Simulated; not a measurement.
# Co2NiSe4: which magnetic order is lowest

A self-consistent run ends on one state, which hangs on the start. Several orders of Co2NiSe4 are therefore started and their energies compared.

Calculated with an electronic-structure code; LDA with U = 2.1 eV on Co d and U = 3.6 eV on Ni d; plane-wave spin-polarised DFT, collinear, default PAW files, self-consistent single point.

Report form: the programs' logs are mostly left out.

### 1. The starting structure

Symmetry: C2/m, No. 12, monoclinic system. The conventional cell has a = 12.226 Å, b = 3.544 Å, c = 6.118 Å, α = 90.00°, β = 119.19°, γ = 90.00°. Nearest to Co lie 6 Se at 2.33 to 2.47 Å. Nearest to Ni lie 6 Se at 2.47 to 2.49 Å. Nearest to Se lie 3 Co at 2.33 to 2.37 Å and 1 Ni at 2.47 Å. Se has 3 Co at 2.42 to 2.47 Å and 2 Ni at 2.49 Å nearest. Farther neighbours and most contacts between anions are not listed.

### 2. Order 1, typed as ferro +++

The density is converged from the given moments; the state reached depends on that start.

All moments start parallel, the simplest order.

The input, input.yaml:

```yaml
crystal:
  lattice:
    - [6.1129115603, -1.77194528, 0.0]
    - [6.1129115603, 1.77194528, 0.0]
    - [-2.9837682343, 0.0, 5.3413840134]
  atoms:
    - { symbol: Co, position: [0.25986448, 0.25986448, 0.27561865], spin: 3.0 }
    - { symbol: Co, position: [0.74013552, 0.74013552, 0.72438135], spin: 3.0 }
    - { symbol: Ni, position: [0.0, 0.0, 0.0], spin: 2.0 }
    - { symbol: Se, position: [0.12918035, 0.12918035, 0.46049716] }
    - { symbol: Se, position: [0.87081965, 0.87081965, 0.53950284] }
    - { symbol: Se, position: [0.36369462, 0.36369462, 0.02555858] }
    - { symbol: Se, position: [0.63630538, 0.63630538, 0.97444142] }
magnetization:
  spin_polarized: true
kpoints:
  mp_grid: { grid: [8, 8, 4] }
hamiltonian:
  xc: lda
  hubbard:
    sites:
      - { species: Co, l: d, u_eff: 2.1 }
      - { species: Ni, l: d, u_eff: 3.6 }
    projectors: ortho-atomic
scf:
  occupations: { method: fermi_dirac, width: 0.05 }
checkpoint:
  write: ground.run
  compress: false
  write_wavefunctions: false
  write_every: 100000
```

Command:

```sh
$ dft run input.yaml --threads 4 --pin off --max-ram 8192MiB --backend cpu --events-out ev --progress --plain --runs-dir out
```

The job ended after 3.2 min (4 threads of Arm Neoverse V2, shared host; peak memory 2 GiB).

Site moment by atom:

```csv
atom,site moment (μB)
Co1,0.035
Co2,0.035
Ni3,0.503
Se4,0.008
Se5,0.008
Se6,0.015
Se7,0.015
```

The run ends ferromagnetic, with moments up to 0.503 μB; some typed moments fell under 0.15 μB.

### 3. Start 2: ferri ++−

Now an order with opposed moments, at the same cutoff and smearing.

The shells start from the occupation matrices of the lowest run so far, in the hope that the orders share one orbital state.

The input, input.yaml:

```yaml
crystal:
  lattice:
    - [6.1129115603, -1.77194528, 0.0]
    - [6.1129115603, 1.77194528, 0.0]
    - [-2.9837682343, 0.0, 5.3413840134]
  atoms:
    - { symbol: Co, position: [0.25986448, 0.25986448, 0.27561865], spin: 3.0 }
    - { symbol: Co, position: [0.74013552, 0.74013552, 0.72438135], spin: 3.0 }
    - { symbol: Ni, position: [0.0, 0.0, 0.0], spin: -2.0 }
    - { symbol: Se, position: [0.12918035, 0.12918035, 0.46049716] }
    - { symbol: Se, position: [0.87081965, 0.87081965, 0.53950284] }
    - { symbol: Se, position: [0.36369462, 0.36369462, 0.02555858] }
    - { symbol: Se, position: [0.63630538, 0.63630538, 0.97444142] }
magnetization:
  spin_polarized: true
kpoints:
  mp_grid: { grid: [8, 8, 4] }
hamiltonian:
  xc: lda
  hubbard:
    occupation_matrices:
      a0_more:
        matrix:
          - [0.9283, 0.0496, 0.0, 0.0584, 0.0]
          - [0.0496, 0.7915, 0.0, -0.1682, 0.0]
          - [0.0, 0.0, 0.6517, 0.0, 0.1414]
          - [0.0584, -0.1682, 0.0, 0.766, 0.0]
          - [0.0, 0.0, 0.1414, 0.0, 0.8893]
      a0_less:
        matrix:
          - [0.9217, 0.056, 0.0, 0.0657, 0.0]
          - [0.056, 0.7865, 0.0, -0.176, 0.0]
          - [0.0, 0.0, 0.6493, 0.0, 0.1419]
          - [0.0657, -0.176, 0.0, 0.7571, 0.0]
          - [0.0, 0.0, 0.1419, 0.0, 0.8817]
      a1_more:
        matrix:
          - [0.9283, 0.0496, 0.0, 0.0584, 0.0]
          - [0.0496, 0.7915, 0.0, -0.1682, 0.0]
          - [0.0, 0.0, 0.6517, 0.0, 0.1414]
          - [0.0584, -0.1682, 0.0, 0.766, 0.0]
          - [0.0, 0.0, 0.1414, 0.0, 0.8893]
      a1_less:
        matrix:
          - [0.9217, 0.056, 0.0, 0.0657, 0.0]
          - [0.056, 0.7865, 0.0, -0.176, 0.0]
          - [0.0, 0.0, 0.6493, 0.0, 0.1419]
          - [0.0657, -0.176, 0.0, 0.7571, 0.0]
          - [0.0, 0.0, 0.1419, 0.0, 0.8817]
      a2_more:
        matrix:
          - [0.8657, 0.0175, 0.0, -0.0037, 0.0]
          - [0.0175, 0.969, 0.0, -0.0013, 0.0]
          - [0.0, 0.0, 0.9702, 0.0, -0.0048]
          - [-0.0037, -0.0013, 0.0, 0.9781, 0.0]
          - [0.0, 0.0, -0.0048, 0.0, 0.9283]
      a2_less:
        matrix:
          - [0.7892, 0.0294, 0.0, -0.0038, 0.0]
          - [0.0294, 0.9595, 0.0, -0.0014, 0.0]
          - [0.0, 0.0, 0.9562, 0.0, -0.0531]
          - [-0.0038, -0.0014, 0.0, 0.9735, 0.0]
          - [0.0, 0.0, -0.0531, 0.0, 0.5532]
    sites:
      - { site: 0, l: d, u_eff: 2.1, starting_ns: [{ spin: up, occupation_matrix: a0_more }, { spin: down, occupation_matrix: a0_less }] }
      - { site: 1, l: d, u_eff: 2.1, starting_ns: [{ spin: up, occupation_matrix: a1_more }, { spin: down, occupation_matrix: a1_less }] }
      - { site: 2, l: d, u_eff: 3.6, starting_ns: [{ spin: up, occupation_matrix: a2_less }, { spin: down, occupation_matrix: a2_more }] }
    projectors: ortho-atomic
scf:
  occupations: { method: fermi_dirac, width: 0.05 }
  lower_state_search: "off"
checkpoint:
  write: ground.run
  compress: false
  write_wavefunctions: false
  write_every: 100000
```

Run time: 42 s. Hardware: 4 threads; peak memory 1.4 GiB; 2.7 min of CPU time.

Site moment by atom:

```csv
atom,site moment (μB)
Co1,-0.035
Co2,-0.035
Ni3,-0.503
Se4,-0.008
Se5,-0.008
Se6,-0.015
Se7,-0.015
```

The run ends ferromagnetic, with moments up to 0.503 μB; some typed moments fell under 0.15 μB.

### 4. Run 3 (antiferro q=(0,1/2,0) +−−++−)

Wavevectors q are in fractions of the reciprocal vectors of the first cell as typed.

To compare like with like, the orbital state of the lowest run so far is carried over.

This order needs a doubled cell of 14 atoms.

Changes to input.yaml since step 3:

```diff
@@ -3,12 +3,19 @@
     - [6.1129115603, -1.77194528, 0.0]
-    - [6.1129115603, 1.77194528, 0.0]
+    - [12.2258231206, 3.54389056, 0.0]
     - [-2.9837682343, 0.0, 5.3413840134]
   atoms:
-    - { symbol: Co, position: [0.25986448, 0.25986448, 0.27561865], spin: 3.0 }
-    - { symbol: Co, position: [0.74013552, 0.74013552, 0.72438135], spin: 3.0 }
-    - { symbol: Ni, position: [0.0, 0.0, 0.0], spin: -2.0 }
-    - { symbol: Se, position: [0.12918035, 0.12918035, 0.46049716] }
-    - { symbol: Se, position: [0.87081965, 0.87081965, 0.53950284] }
-    - { symbol: Se, position: [0.36369462, 0.36369462, 0.02555858] }
-    - { symbol: Se, position: [0.63630538, 0.63630538, 0.97444142] }
+    - { symbol: Co, position: [0.25986448, 0.12993224, 0.27561865], spin: 3.0 }
+    - { symbol: Co, position: [0.25986448, 0.62993224, 0.27561865], spin: -3.0 }
+    - { symbol: Co, position: [0.74013552, 0.37006776, 0.72438135], spin: -3.0 }
+    - { symbol: Co, position: [0.74013552, 0.87006776, 0.72438135], spin: 3.0 }
+    - { symbol: Ni, position: [0.0, 0.0, 0.0], spin: 2.0 }
+    - { symbol: Ni, position: [0.0, 0.5, 0.0], spin: -2.0 }
+    - { symbol: Se, position: [0.12918035, 0.064590175, 0.46049716] }
+    - { symbol: Se, position: [0.12918035, 0.564590175, 0.46049716] }
+    - { symbol: Se, position: [0.87081965, 0.435409825, 0.53950284] }
+    - { symbol: Se, position: [0.87081965, 0.935409825, 0.53950284] }
+    - { symbol: Se, position: [0.36369462, 0.18184731, 0.02555858] }
+    - { symbol: Se, position: [0.36369462, 0.68184731, 0.02555858] }
+    - { symbol: Se, position: [0.63630538, 0.31815269, 0.97444142] }
+    - { symbol: Se, position: [0.63630538, 0.81815269, 0.97444142] }
 magnetization:
@@ -16,3 +23,3 @@
 kpoints:
-  mp_grid: { grid: [8, 8, 4] }
+  mp_grid: { grid: [8, 4, 4] }
 hamiltonian:
@@ -65,4 +72,7 @@
       - { site: 0, l: d, u_eff: 2.1, starting_ns: [{ spin: up, occupation_matrix: a0_more }, { spin: down, occupation_matrix: a0_less }] }
-      - { site: 1, l: d, u_eff: 2.1, starting_ns: [{ spin: up, occupation_matrix: a1_more }, { spin: down, occupation_matrix: a1_less }] }
-      - { site: 2, l: d, u_eff: 3.6, starting_ns: [{ spin: up, occupation_matrix: a2_less }, { spin: down, occupation_matrix: a2_more }] }
+      - { site: 1, l: d, u_eff: 2.1, starting_ns: [{ spin: up, occupation_matrix: a0_less }, { spin: down, occupation_matrix: a0_more }] }
+      - { site: 2, l: d, u_eff: 2.1, starting_ns: [{ spin: up, occupation_matrix: a1_less }, { spin: down, occupation_matrix: a1_more }] }
+      - { site: 3, l: d, u_eff: 2.1, starting_ns: [{ spin: up, occupation_matrix: a1_more }, { spin: down, occupation_matrix: a1_less }] }
+      - { site: 4, l: d, u_eff: 3.6, starting_ns: [{ spin: up, occupation_matrix: a2_more }, { spin: down, occupation_matrix: a2_less }] }
+      - { site: 5, l: d, u_eff: 3.6, starting_ns: [{ spin: up, occupation_matrix: a2_less }, { spin: down, occupation_matrix: a2_more }] }
     projectors: ortho-atomic
```

Elapsed: 96 s, on 4 threads; peak memory 3.5 GiB.

Site moment by atom:

```csv
atom,site moment (μB)
Co1,-0.092
Co2,0.092
Co3,0.092
Co4,-0.092
Ni5,0.552
Ni6,-0.552
Se7,0.011
Se8,-0.011
Se9,-0.011
Se10,0.011
Se11,0.004
Se12,-0.004
Se13,-0.004
Se14,0.004
```

The run ends antiferromagnetic, with moments up to 0.552 μB; some typed moments fell under 0.15 μB, 1.43 meV an atom above the first run in free energy.

### 5. Start 4: antiferro q=(0,1/2,0) +−+−+−

A self-consistent run from these starting moments shows which magnetic state they lead to.

The shells start from the occupation matrices of the lowest run so far, in the hope that the orders share one orbital state.

This order needs a doubled cell of 14 atoms.

Changes to input.yaml since step 4:

```diff
@@ -8,4 +8,4 @@
     - { symbol: Co, position: [0.25986448, 0.62993224, 0.27561865], spin: -3.0 }
-    - { symbol: Co, position: [0.74013552, 0.37006776, 0.72438135], spin: -3.0 }
-    - { symbol: Co, position: [0.74013552, 0.87006776, 0.72438135], spin: 3.0 }
+    - { symbol: Co, position: [0.74013552, 0.37006776, 0.72438135], spin: 3.0 }
+    - { symbol: Co, position: [0.74013552, 0.87006776, 0.72438135], spin: -3.0 }
     - { symbol: Ni, position: [0.0, 0.0, 0.0], spin: 2.0 }
@@ -73,4 +73,4 @@
       - { site: 1, l: d, u_eff: 2.1, starting_ns: [{ spin: up, occupation_matrix: a0_less }, { spin: down, occupation_matrix: a0_more }] }
-      - { site: 2, l: d, u_eff: 2.1, starting_ns: [{ spin: up, occupation_matrix: a1_less }, { spin: down, occupation_matrix: a1_more }] }
-      - { site: 3, l: d, u_eff: 2.1, starting_ns: [{ spin: up, occupation_matrix: a1_more }, { spin: down, occupation_matrix: a1_less }] }
+      - { site: 2, l: d, u_eff: 2.1, starting_ns: [{ spin: up, occupation_matrix: a1_more }, { spin: down, occupation_matrix: a1_less }] }
+      - { site: 3, l: d, u_eff: 2.1, starting_ns: [{ spin: up, occupation_matrix: a1_less }, { spin: down, occupation_matrix: a1_more }] }
       - { site: 4, l: d, u_eff: 3.6, starting_ns: [{ spin: up, occupation_matrix: a2_more }, { spin: down, occupation_matrix: a2_less }] }
```

Run time: 3.3 min. Hardware: 4 threads; peak memory 3.4 GiB.

The run ends antiferromagnetic, with moments up to 0.552 μB; some typed moments fell under 0.15 μB, 1.43 meV an atom above the first run in free energy.

### 6. Order 5, typed as antiferro q=(1/2,1/2,1/2) +−−+−+

To compare like with like, the orbital state of the lowest run so far is carried over.

This order needs a doubled cell of 14 atoms.

This run holds the same structure in another cell (a 6.365 → 12.729 Å, b 12.729 → 12.226 Å, c 6.118 → 6.439 Å, α 117.9 → 60.9°, β 117.9 → 57.1°, γ 32.3 → 16.2°).

The input, input.yaml:

```yaml
crystal:
  lattice:
    - [12.2258231206, -3.54389056, 0.0]
    - [12.2258231206, 0.0, 0.0]
    - [3.129143326, -1.77194528, 5.3413840134]
  atoms:
    - { symbol: Co, position: [0.862190675, 0.25986448, 0.27561865], spin: 3.0 }
    - { symbol: Co, position: [0.362190675, 0.25986448, 0.27561865], spin: -3.0 }
    - { symbol: Co, position: [0.637809325, 0.74013552, 0.72438135], spin: -3.0 }
    - { symbol: Co, position: [0.137809325, 0.74013552, 0.72438135], spin: 3.0 }
    - { symbol: Ni, position: [0.0, 0.0, 0.0], spin: -2.0 }
    - { symbol: Ni, position: [0.5, 0.0, 0.0], spin: 2.0 }
    - { symbol: Se, position: [0.76975142, 0.12918035, 0.46049716] }
    - { symbol: Se, position: [0.26975142, 0.12918035, 0.46049716] }
    - { symbol: Se, position: [0.73024858, 0.87081965, 0.53950284] }
    - { symbol: Se, position: [0.23024858, 0.87081965, 0.53950284] }
    - { symbol: Se, position: [0.98722071, 0.36369462, 0.02555858] }
    - { symbol: Se, position: [0.48722071, 0.36369462, 0.02555858] }
    - { symbol: Se, position: [0.51277929, 0.63630538, 0.97444142] }
    - { symbol: Se, position: [0.01277929, 0.63630538, 0.97444142] }
magnetization:
  spin_polarized: true
kpoints:
  mp_grid: { grid: [7, 7, 7] }
hamiltonian:
  xc: lda
  hubbard:
    occupation_matrices:
      a0_more:
        matrix:
          - [0.9283, 0.0496, 0.0, 0.0584, 0.0]
          - [0.0496, 0.7915, 0.0, -0.1682, 0.0]
          - [0.0, 0.0, 0.6517, 0.0, 0.1414]
          - [0.0584, -0.1682, 0.0, 0.766, 0.0]
          - [0.0, 0.0, 0.1414, 0.0, 0.8893]
      a0_less:
        matrix:
          - [0.9217, 0.056, 0.0, 0.0657, 0.0]
          - [0.056, 0.7865, 0.0, -0.176, 0.0]
          - [0.0, 0.0, 0.6493, 0.0, 0.1419]
          - [0.0657, -0.176, 0.0, 0.7571, 0.0]
          - [0.0, 0.0, 0.1419, 0.0, 0.8817]
      a1_more:
        matrix:
          - [0.9283, 0.0496, 0.0, 0.0584, 0.0]
          - [0.0496, 0.7915, 0.0, -0.1682, 0.0]
          - [0.0, 0.0, 0.6517, 0.0, 0.1414]
          - [0.0584, -0.1682, 0.0, 0.766, 0.0]
          - [0.0, 0.0, 0.1414, 0.0, 0.8893]
      a1_less:
        matrix:
          - [0.9217, 0.056, 0.0, 0.0657, 0.0]
          - [0.056, 0.7865, 0.0, -0.176, 0.0]
          - [0.0, 0.0, 0.6493, 0.0, 0.1419]
          - [0.0657, -0.176, 0.0, 0.7571, 0.0]
          - [0.0, 0.0, 0.1419, 0.0, 0.8817]
      a2_more:
        matrix:
          - [0.8657, 0.0175, 0.0, -0.0037, 0.0]
          - [0.0175, 0.969, 0.0, -0.0013, 0.0]
          - [0.0, 0.0, 0.9702, 0.0, -0.0048]
          - [-0.0037, -0.0013, 0.0, 0.9781, 0.0]
          - [0.0, 0.0, -0.0048, 0.0, 0.9283]
      a2_less:
        matrix:
          - [0.7892, 0.0294, 0.0, -0.0038, 0.0]
          - [0.0294, 0.9595, 0.0, -0.0014, 0.0]
          - [0.0, 0.0, 0.9562, 0.0, -0.0531]
          - [-0.0038, -0.0014, 0.0, 0.9735, 0.0]
          - [0.0, 0.0, -0.0531, 0.0, 0.5532]
    sites:
      - { site: 0, l: d, u_eff: 2.1, starting_ns: [{ spin: up, occupation_matrix: a0_more }, { spin: down, occupation_matrix: a0_less }] }
      - { site: 1, l: d, u_eff: 2.1, starting_ns: [{ spin: up, occupation_matrix: a0_less }, { spin: down, occupation_matrix: a0_more }] }
      - { site: 2, l: d, u_eff: 2.1, starting_ns: [{ spin: up, occupation_matrix: a1_less }, { spin: down, occupation_matrix: a1_more }] }
      - { site: 3, l: d, u_eff: 2.1, starting_ns: [{ spin: up, occupation_matrix: a1_more }, { spin: down, occupation_matrix: a1_less }] }
      - { site: 4, l: d, u_eff: 3.6, starting_ns: [{ spin: up, occupation_matrix: a2_less }, { spin: down, occupation_matrix: a2_more }] }
      - { site: 5, l: d, u_eff: 3.6, starting_ns: [{ spin: up, occupation_matrix: a2_more }, { spin: down, occupation_matrix: a2_less }] }
    projectors: ortho-atomic
scf:
  occupations: { method: fermi_dirac, width: 0.05 }
  lower_state_search: "off"
checkpoint:
  write: ground.run
  compress: false
  write_wavefunctions: false
  write_every: 100000
```

Wall time 2.3 min (4 threads); peak memory 4.8 GiB.

The run ends antiferromagnetic, with moments up to 0.483 μB; some typed moments fell under 0.15 μB, 1.29 meV an atom above the first run in free energy.

### 7. Ranking

Lowest of the starts tried; no proof of the ground state; magnetic atoms are those with over 0.1 μB in the lowest state with moments; «order kept» is no where a typed moment turned over or fell under 0.15 μB. Ranking, by row:

```csv
typed order,final state,order kept,energy over the lowest (meV an atom),energy (meV a magnetic atom),largest moment (μB),net moment (μB a cell),atoms
ferro +++,ferromagnetic,no,0,0,0.503,0.65,7
ferri ++-,ferromagnetic,no,0,0,0.503,-0.65,7
"antiferro q=(1/2,1/2,1/2) +--+-+",antiferromagnetic,no,1.291,9.038,0.483,0,14
"antiferro q=(0,1/2,0) +-+-+-",antiferromagnetic,no,1.428,9.998,0.552,0,14
"antiferro q=(0,1/2,0) +--++-",antiferromagnetic,no,1.428,9.998,0.552,0,14
```

### 8. Summary of results

| Quantity | Value |
| --- | --- |
| lowest state found | ferromagnetic (typed ferro +++) |
| largest site moment in that state | 0.503 μB |
| net moment a cell in that state | 0.65 μB |
| next state | antiferromagnetic, 9.04 meV a magnetic atom higher |

**Reading.** Of the runs that finished, the ferromagnetic state from the start «ferro +++» lies lowest, with moments up to 0.503 μB, 9.0 meV a magnetic atom below the next, an antiferromagnetic state. A coupling run on the lowest state with moments reads a negative rotation (-3.2 meV a cell at q = (0.12, 0.12, -0.50) of its cell, a point of a coarse mesh), so another order, collinear or not, may lie lower; for orders in the ranking the self-consistent energies outweigh this reading.

Caveats: The k meshes of the cells are not all equivalent, which blurs small differences. Only free energies at a smearing of 0.05 eV are compared; with states at the Fermi level the differences shift at zero width. Only 3 distinct end states were reached, which is no proof of the ground state: further patterns and wavevectors are not in the ranking. The cell is a computed entry of a database, at its computed volume; whether it is the phase that this substance takes at low temperature was not checked, so the results belong to this structure alone. This state has no gap, for one spin at least. Whether the real crystal is a metal was not checked: correlation or a distortion that this level or cell lacks can open a gap in such compounds, and a U can create order in a metal.

[Logs and program files are shortened in this print: banners, set-up blocks, solver, clock and traceback lines can be left out without a mark of their own.]

[Logs are printed without paths, hosts, clocks, repeated set-up lines and the standing remarks that a program may print on its own settings, such as how far it seeks lower states.]

[Hosts, paths, dates, database ids (printed as entryN), source tags and the programs' standing remarks are cut or masked in the printed files.]

[Where a cell is said to come from a database of computed structures, the database is the Materials Project.]
